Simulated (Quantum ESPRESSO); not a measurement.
# Carriers in K2Te, part 2 of 6

Aim: where do the bands of K2Te have their extrema, how heavy are electrons and holes, and what Seebeck coefficient follows?

Quantum ESPRESSO 7.5; DFT LDA, scalar-relativistic, plane waves, GBRV ultrasoft pseudopotentials.

So far, gap on the ground-state mesh (eV): step 2 (a first look on a coarse mesh) 1.96.

The database entry behind the starting cell differs from later determinations by our own check (0.1 to 0.3 % short, probably kX units), so it need not match the best structure at ambient conditions.

## (3) Relaxation

Band edges move by tens of meV for each per cent of volume, so cell and ions are relaxed before anything is read from the bands.

relax.in

```
&control
   calculation = 'vc-relax'
   prefix = 'x'
   outdir = './tmp'
   pseudo_dir = './pseudo'
   tprnfor = .true.
   tstress = .true.
   forc_conv_thr = 2.0d-05
   etot_conv_thr = 1.0d-07
   nstep = 40
/
&system
   ibrav = 0
   nat = 3
   ntyp = 2
   ecutwfc = 40.0
   ecutrho = 240.0
   occupations = 'fixed'
   nbnd = 14
/
&electrons
   conv_thr = 1.0d-11
   mixing_beta = 0.7
   electron_maxstep = 100
/
&ions
/
&cell
   press_conv_thr = 0.1
/
ATOMIC_SPECIES
 K      39.0983  K.upf
 Te    127.6000  Te.upf
CELL_PARAMETERS angstrom
     0.000000000    4.076000000    4.076000000
     4.076000000    0.000000000    4.076000000
     4.076000000    4.076000000    0.000000000
ATOMIC_POSITIONS crystal
 K      0.250000000   0.250000000   0.250000000
 K      0.750000000   0.750000000   0.750000000
 Te     0.000000000   0.000000000   0.000000000
K_POINTS automatic
 6 6 6 0 0 0
```

Run with:

```
$ OMP_NUM_THREADS=1 mpirun -n 4 pw.x -nk 4 -in relax.in > relax.out
```

Log:

```text
[banner, memory and clock lines left out]
Program PWSCF v.7.5

     Message from routine setup:
     using ibrav=0 with symmetry is DISCOURAGED, use correct ibrav instead

     G-vector sticks info

     bravais-lattice index     =            0
     lattice parameter (alat)  =      10.8930  a.u.
     unit-cell volume          =     913.9641 (a.u.)^3
     number of atoms/cell      =            3
     number of atomic types    =            2
     number of electrons       =        24.00
     number of Kohn-Sham states=           14
     kinetic-energy cutoff     =      40.0000  Ry
     charge density cutoff     =     240.0000  Ry
     scf convergence threshold =      1.0E-11
     mixing beta               =       0.7000
     number of iterations used =            8  plain     mixing
     energy convergence thresh.=      1.0E-07
     force convergence thresh. =      2.0E-05
     press convergence thresh. =      1.0E-01
     Exchange-correlation= SLA  PZ   NOGX NOGC
                           (   1   1   0   0   0   0   0)
     nstep                     =           40

     celldm(1)=  10.893013  celldm(2)=   0.000000  celldm(3)=   0.000000
     celldm(4)=   0.000000  celldm(5)=   0.000000  celldm(6)=   0.000000

     crystal axes: (cart. coord. in units of alat)
               a(1) = (   0.000000   0.707107   0.707107 )
               a(2) = (   0.707107   0.000000   0.707107 )
               a(3) = (   0.707107   0.707107   0.000000 )

     reciprocal axes: (cart. coord. in units 2 pi/alat)
               b(1) = ( -0.707107  0.707107  0.707107 )
               b(2) = (  0.707107 -0.707107  0.707107 )
               b(3) = (  0.707107  0.707107 -0.707107 )

     PseudoPot. # 1 for K  read from file:
     ./pseudo/K.upf
     Pseudo is Ultrasoft + core correction, Zval =  9.0
     Using radial grid of  841 points,  6 beta functions with:
                l(1) =   0
                l(2) =   0
                l(3) =   1
                l(4) =   1
                l(5) =   2
                l(6) =   2
     Q(r) pseudized with  6 coefficients,  rinner =    1.500   1.500   1.500
                                                       1.500   1.500

     PseudoPot. # 2 for Te read from file:
     ./pseudo/Te.upf
     Pseudo is Ultrasoft + core correction, Zval =  6.0
     Using radial grid of  891 points,  5 beta functions with:
                l(1) =   0
                l(2) =   0
                l(3) =   1
                l(4) =   1
                l(5) =   2
     Q(r) pseudized with  6 coefficients,  rinner =    1.800   1.800   1.800
                                                       1.800   1.800

     atomic species   valence    mass     pseudopotential
     K                 9.00    39.09830     K ( 1.00)
     Te                6.00   127.60000     Te( 1.00)

     48 Sym. Ops., with inversion, found

   Cartesian axes

     site n.     atom                  positions (alat units)
         1        K      tau(   1) = (   0.3535534   0.3535534   0.3535534  )
         2        K      tau(   2) = (   1.0606602   1.0606602   1.0606602  )
         3        Te     tau(   3) = (   0.0000000   0.0000000   0.0000000  )

     number of k points=    16
                       cart. coord. in units 2pi/alat
        k(    1) = (   0.0000000   0.0000000   0.0000000), wk =   0.0092593
        k(    2) = (   0.1178511   0.1178511  -0.1178511), wk =   0.0740741
        k(    3) = (   0.2357023   0.2357023  -0.2357023), wk =   0.0740741
        k(    4) = (  -0.3535534  -0.3535534   0.3535534), wk =   0.0370370
        k(    5) = (   0.2357023   0.0000000  -0.0000000), wk =   0.0555556
        k(    6) = (   0.3535534   0.1178511  -0.1178511), wk =   0.2222222
        k(    7) = (  -0.2357023  -0.4714045   0.4714045), wk =   0.2222222
        k(    8) = (  -0.1178511  -0.3535534   0.3535534), wk =   0.2222222
        k(    9) = (   0.0000000  -0.2357023   0.2357023), wk =   0.1111111
        k(   10) = (   0.4714045   0.0000000  -0.0000000), wk =   0.0555556
        k(   11) = (  -0.1178511  -0.5892557   0.5892557), wk =   0.2222222
        k(   12) = (  -0.0000000  -0.4714045   0.4714045), wk =   0.1111111
        k(   13) = (  -0.7071068   0.0000000   0.0000000), wk =   0.0277778
        k(   14) = (  -0.2357023  -0.4714045   0.7071068), wk =   0.2222222
        k(   15) = (  -0.1178511  -0.3535534   0.5892557), wk =   0.2222222
        k(   16) = (  -0.7071068   0.2357023   0.0000000), wk =   0.1111111

     Dense  grid:    57121 G-vectors     FFT dimensions: (  54,  54,  54)

     Smooth grid:    30923 G-vectors     FFT dimensions: (  45,  45,  45)

     Initial potential from superposition of free atoms

     starting charge      22.9942, renormalised to      24.0000
     Starting wfcs are   20 randomized atomic wfcs

     per-process dynamical memory:    45.9 Mb

     Self-consistent Calculation

     iteration #  1     ecut=    40.00 Ry     beta= 0.70
     Davidson diagonalization with overlap
     ethr =  1.00E-02,  avg # of iterations =  2.7

     total energy              =    -140.49884009 Ry
     estimated scf accuracy    <       0.40897263 Ry

     iteration #  2     ecut=    40.00 Ry     beta= 0.70
     Davidson diagonalization with overlap
     ethr =  1.70E-03,  avg # of iterations =  4.5

     total energy              =    -140.65594682 Ry
     estimated scf accuracy    <       0.12248068 Ry

     iteration #  3     ecut=    40.00 Ry     beta= 0.70
     Davidson diagonalization with overlap
     ethr =  5.10E-04,  avg # of iterations =  3.9

     total energy              =    -140.68219148 Ry
     estimated scf accuracy    <       0.00376757 Ry

     iteration #  4     ecut=    40.00 Ry     beta= 0.70
     Davidson diagonalization with overlap
     ethr =  1.57E-05,  avg # of iterations = 12.7

     total energy              =    -140.69018062 Ry
     estimated scf accuracy    <       0.00155463 Ry

     iteration #  5     ecut=    40.00 Ry     beta= 0.70
     Davidson diagonalization with overlap
     ethr =  6.48E-06,  avg # of iterations =  5.1

     total energy              =    -140.69049983 Ry
     estimated scf accuracy    <       0.00211310 Ry

     iteration #  6     ecut=    40.00 Ry     beta= 0.70
     Davidson diagonalization with overlap
     ethr =  6.48E-06,  avg # of iterations =  2.1

     total energy              =    -140.69065781 Ry
     estimated scf accuracy    <       0.00016928 Ry

     iteration #  7     ecut=    40.00 Ry     beta= 0.70
     Davidson diagonalization with overlap
     c_bands:  1 eigenvalues not converged
     ethr =  7.05E-07,  avg # of iterations =  6.4

[...]
1.500   1.500

     PseudoPot. # 2 for Te read from file:
     ./pseudo/Te.upf
     Pseudo is Ultrasoft + core correction, Zval =  6.0
     Using radial grid of  891 points,  5 beta functions with:
                l(1) =   0
                l(2) =   0
                l(3) =   1
                l(4) =   1
                l(5) =   2
     Q(r) pseudized with  6 coefficients,  rinner =    1.800   1.800   1.800
                                                       1.800   1.800

     atomic species   valence    mass     pseudopotential
     K                 9.00    39.09830     K ( 1.00)
     Te                6.00   127.60000     Te( 1.00)

     48 Sym. Ops., with inversion, found

   Cartesian axes

     site n.     atom                  positions (alat units)
         1        K      tau(   1) = (   0.3414724   0.3414724   0.3414724  )
         2        K      tau(   2) = (   1.0244172   1.0244172   1.0244172  )
         3        Te     tau(   3) = (  -0.0000000  -0.0000000   0.0000000  )

     number of k points=    16
                       cart. coord. in units 2pi/alat
[...]
k(    9) = (   0.0000000  -0.2440412   0.2440412), wk =   0.1111111
        k(   10) = (   0.4880824  -0.0000000   0.0000000), wk =   0.0555556
        k(   11) = (  -0.1220206  -0.6101030   0.6101030), wk =   0.2222222
        k(   12) = (  -0.0000000  -0.4880824   0.4880824), wk =   0.1111111
        k(   13) = (  -0.7321236  -0.0000000   0.0000000), wk =   0.0277778
        k(   14) = (  -0.2440412  -0.4880824   0.7321236), wk =   0.2222222
        k(   15) = (  -0.1220206  -0.3660618   0.6101030), wk =   0.2222222
        k(   16) = (  -0.7321236   0.2440412   0.0000000), wk =   0.1111111

     Dense  grid:    51493 G-vectors     FFT dimensions: (  54,  54,  54)

     Smooth grid:    27989 G-vectors     FFT dimensions: (  45,  45,  45)

     Initial potential from superposition of free atoms

     starting charge      22.9942, renormalised to      24.0000
     Starting wfcs are   20 randomized atomic wfcs

     per-process dynamical memory:    58.7 Mb

     Self-consistent Calculation

[...]
c_bands:  1 eigenvalues not converged
     c_bands:  1 eigenvalues not converged
     c_bands:  1 eigenvalues not converged
     c_bands:  1 eigenvalues not converged
[...]
c_bands:  1 eigenvalues not converged
[...]
total energy              =    -140.69374865 Ry
[...]
iteration # 12     ecut=    40.00 Ry     beta= 0.70
     Davidson diagonalization with overlap
     ethr =  3.08E-11,  avg # of iterations =  4.1

     total energy              =    -140.69374865 Ry
     estimated scf accuracy    <          1.5E-09 Ry

     iteration # 13     ecut=    40.00 Ry     beta= 0.70
     Davidson diagonalization with overlap
     ethr =  6.28E-12,  avg # of iterations =  4.2

     total energy              =    -140.69374866 Ry
     estimated scf accuracy    <          1.3E-10 Ry

     iteration # 14     ecut=    40.00 Ry     beta= 0.70
     Davidson diagonalization with overlap
     ethr =  5.32E-13,  avg # of iterations =  6.7

     total energy              =    -140.69374866 Ry
     estimated scf accuracy    <          1.1E-10 Ry

     iteration # 15     ecut=    40.00 Ry     beta= 0.70
     Davidson diagonalization with overlap
     ethr =  4.68E-13,  avg # of iterations =  2.0

     total energy              =    -140.69374866 Ry
     estimated scf accuracy    <          2.4E-11 Ry

     iteration # 16     ecut=    40.00 Ry     beta= 0.70
     Davidson diagonalization with overlap
     ethr =  1.00E-13,  avg # of iterations =  5.1

     total energy              =    -140.69374866 Ry
     estimated scf accuracy    <          1.3E-11 Ry

     iteration # 17     ecut=    40.00 Ry     beta= 0.70
     Davidson diagonalization with overlap
     ethr =  1.00E-13,  avg # of iterations =  2.0

     total energy              =    -140.69374866 Ry
     estimated scf accuracy    <          3.3E-13 Ry

     iteration # 18     ecut=    40.00 Ry     beta= 0.70
     Davidson diagonalization with overlap
     ethr =  1.00E-13,  avg # of iterations =  1.1

     total energy              =    -140.69374866 Ry
     estimated scf accuracy    <          1.9E-13 Ry

     iteration # 19     ecut=    40.00 Ry     beta= 0.70
     Davidson diagonalization with overlap
     ethr =  1.00E-13,  avg # of iterations =  1.0

     End of self-consistent calculation

          k = 0.0000 0.0000 0.0000 (  3527 PWs)   bands (ev):

[...]
k = 0.1220 0.1220-0.1220 (  3545 PWs)   bands (ev):

[...]
k = 0.2440 0.2440-0.2440 (  3500 PWs)   bands (ev):

[...]
k =-0.3661-0.3661 0.3661 (  3498 PWs)   bands (ev):

[...]
k = 0.2440-0.0000 0.0000 (  3543 PWs)   bands (ev):

[...]
k = 0.3661 0.1220-0.1220 (  3516 PWs)   bands (ev):

[...]
k =-0.2440-0.4881 0.4881 (  3521 PWs)   bands (ev):

[...]
k =-0.1220-0.3661 0.3661 (  3521 PWs)   bands (ev):

[...]
k = 0.0000-0.2440 0.2440 (  3521 PWs)   bands (ev):

   -26.7493 -26.7196 -10.5549 -10.4931 -10.4840 -10.4499 -10.4227 -10.3598
[...]
k = 0.4881-0.0000 0.0000 (  3519 PWs)   bands (ev):

   -26.7454 -26.7231 -10.5924 -10.5607 -10.5607 -10.3779 -10.3532 -10.3532
[...]
k =-0.1220-0.6101 0.6101 (  3497 PWs)   bands (ev):

   -26.7405 -26.7277 -10.6366 -10.5586 -10.5551 -10.3643 -10.3610 -10.3425
[...]
k =-0.0000-0.4881 0.4881 (  3498 PWs)   bands (ev):

   -26.7341 -26.7341 -10.6297 -10.5388 -10.5216 -10.4023 -10.3930 -10.3361
    -6.2081   1.6946   1.8035   2.2574   5.7286   6.9994

          k =-0.7321-0.0000 0.0000 (  3490 PWs)   bands (ev):

   -26.7415 -26.7266 -10.6611 -10.5708 -10.5708 -10.3465 -10.3465 -10.3258
    -6.1949   1.3267   2.2542   2.2542   5.2171   6.5247

          k =-0.2440-0.4881 0.7321 (  3513 PWs)   bands (ev):

   -26.7416 -26.7268 -10.5990 -10.5562 -10.5075 -10.4136 -10.3846 -10.3474
    -6.2386   1.5489   2.0406   2.2327   5.8199   7.2304

          k =-0.1220-0.3661 0.6101 (  3518 PWs)   bands (ev):

   -26.7341 -26.7341 -10.6240 -10.5694 -10.4625 -10.4613 -10.3545 -10.3511
    -6.2081   1.6561   1.8594   2.2393   5.7276   7.1711

          k =-0.7321 0.2440 0.0000 (  3506 PWs)   bands (ev):

   -26.7378 -26.7303 -10.6501 -10.5821 -10.5163 -10.4045 -10.3418 -10.3309
    -6.1943   1.5318   1.9893   2.2303   5.4383   6.9318

     highest occupied, lowest unoccupied level (ev):     2.2574    4.4441

!    total energy              =    -140.69374866 Ry
     estimated scf accuracy    <          3.1E-14 Ry

     The total energy is the sum of the following terms:
     one-electron contribution =     -58.62490973 Ry
     hartree contribution      =      34.75029807 Ry
     xc contribution           =     -32.29821092 Ry
     ewald contribution        =     -84.52092608 Ry

     convergence has been achieved in  19 iterations

     Forces acting on atoms (cartesian axes, Ry/au):

     atom    1 type  1   force =    -0.00000000    0.00000000    0.00000000
     atom    2 type  1   force =    -0.00000000   -0.00000000    0.00000000
     atom    3 type  2   force =     0.00000000    0.00000000   -0.00000000

     Total force =     0.000000     Total SCF correction =     0.000000

     Computing stress (Cartesian axis) and pressure

          total   stress  (Ry/bohr**3)                   (kbar)     P=       -3.31
  -0.00002251   0.00000000   0.00000000           -3.31        0.00        0.00
   0.00000000  -0.00002251   0.00000000            0.00       -3.31        0.00
   0.00000000   0.00000000  -0.00002251            0.00        0.00       -3.31

     XML data file, charge density, pseudopotentials, collected wavefunctions
```

It took 69 s on 4 MPI ranks of Arm Neoverse V2, shared host; peak memory 0.14 GiB.

Relaxation path:

| step | energy less that of the first step (eV) | largest force (eV/Å) | volume (Å³) |
| --- | --- | --- | --- |
| 1 | 0.0000 | 0.0000 | 135.44 |
| 2 | -0.0132 | 0.0000 | 134.20 |
| 3 | -0.0310 | 0.0000 | 132.37 |
| 4 | -0.0528 | 0.0000 | 129.66 |
| 5 | -0.0740 | 0.0000 | 125.65 |
| 6 | -0.0801 | 0.0000 | 121.72 |
| 7 | -0.0802 | 0.0000 | 122.03 |
| 8 | -0.0802 | 0.0000 | 122.02 |
| 9 | -0.0404 | 0.0000 | 122.02 |

| conventional cell, symmetrised | before | after | change |
| --- | --- | --- | --- |
| a (Å) | 8.152 | 7.873 | -3.4 % |
| b (Å) | 8.152 | 7.873 | -3.4 % |
| c (Å) | 8.152 | 7.873 | -3.4 % |
| volume (Å³/atom) | 45.15 | 40.67 | -9.9 % |

The relaxed structure:

```xyz
3
Lattice="0.0000 3.9367 3.9367 3.9367 0.0000 3.9367 3.9367 3.9367 0.0000" Properties=species:S:1:pos:R:3 pbc="T T T"
K     1.9684    1.9684    1.9684
K     5.9051    5.9051    5.9051
Te    0.0000    0.0000    0.0000
```

This step gave:

```yaml
free_energy: -1914.2360 eV
energy_per_atom: -638.0787 eV
volume_per_atom: 40.67 Å³
pressure: -0.331 GPa
gap_on_the_ground_state_mesh: 2.187 eV
```

The cell shrank by 9.9 % in volume.

(Part 2 of 6 ends here.)

[Launcher and loader lines and one remark on files are left out of these logs.]

[Logs are printed without paths, hosts, clocks, repeated set-up lines and the standing remarks that a program may print on its own settings, such as how far it seeks lower states.]

[Hosts, paths, dates, database ids (printed as entryN), source tags and the programs' standing remarks are cut or masked in the printed files.]
